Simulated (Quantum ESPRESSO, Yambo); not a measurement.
In doubt: a PseudoDojo file used here is known to give poor structures and forces, which bears on pressures, cells, forces and phonons.

A series of runs on CuI (Marshite).

The database entry behind the starting cell differs from later determinations by our own check (about 0.15 % long (mineral sample)), so it need not match the best structure at ambient conditions.

```xyz
2
Lattice="0.0000 3.0315 3.0315 3.0315 0.0000 3.0315 3.0315 3.0315 0.0000" Properties=species:S:1:pos:R:3 pbc="T T T"
Cu    1.5157    1.5157    1.5157
I     0.0000    0.0000    0.0000
```

The cell and positions come from the Crystallography Open Database and are kept as given unless a step says otherwise. Spin-orbit coupling is left out unless a run names it.

Binding of the lowest exciton below the direct gap on several meshes. The term is the screened Coulomb energy of one cell of the mesh. Program: Yambo 5.3.0.

| run | mesh cell's Coulomb term (eV) | binding (eV) |
| --- | --- | --- |
| 10×10×10 | 0.1745 | 0.156 |
| 8×8×8 | 0.2125 | 0.189 |
| 4×4×4 | 0.2821 | 0.253 |

Fit the values against the mesh cell's Coulomb term by a straight line and predict the withheld run, 6×6×6 (mesh cell's Coulomb term = 0.2596). How good is the prediction?

Least squares: the means are x = 0.223 and y = 0.199 eV; Σ(x − x̄)(y − ȳ) = 0.005363 and Σ(x − x̄)² = 0.005959, so the slope is 0.8999.

binding: -0.002 +0.8999 x eV, with an r.m.s. residual of 0.000 eV. It predicts 0.232 eV; the run gave 0.231 eV, a miss of −0.001 eV, 1 % of the range of the series. The prediction is good.

The binding follows the mesh's own term while the mesh is too coarse to resolve the exciton, and levels off only beyond that, so no converged binding can be read from this line.

Limits: not at the basis limit; d shell near the gap, gap tends to lie low; no spin-orbit coupling.

Wall times in the study that this comes from, which may hold more runs than are used here (PBE, CuI, 2 atoms, cutoff 84 Ry), all on 4 MPI ranks of Arm Neoverse V1, shared host:

| program | run | k-mesh | bands | wall time |
| --- | --- | --- | --- | --- |
| Quantum ESPRESSO's pw.x | SCF | 6×6×6 | – | 12 s |
| Quantum ESPRESSO's pw.x | states at fixed density | 6×6×6 | 35 | 4.7 s |
| Quantum ESPRESSO's pw.x | states at fixed density | 8×8×8 | 35 | 8.5 s |
| Quantum ESPRESSO's pw.x | states at fixed density | 10×10×10 | 35 | 12 s |

Each time is that of one step. Some steps read the files of earlier runs, which need not all be listed here.

[Paths, hosts, dates, memory and timing lines, banners, echoed tables and standing remarks are left out of the program output.]

[Logs are printed without paths, hosts, clocks, repeated set-up lines and the standing remarks that a program may print on its own settings, such as how far it seeks lower states.]

[Runs of the session that timed out or met a known fault of the program may be left out.]

[Hosts, paths, dates, database ids (printed as entryN), source tags and the programs' standing remarks are cut or masked in the printed files.]

[This study's Quantum ESPRESSO runs used version 7.5.]
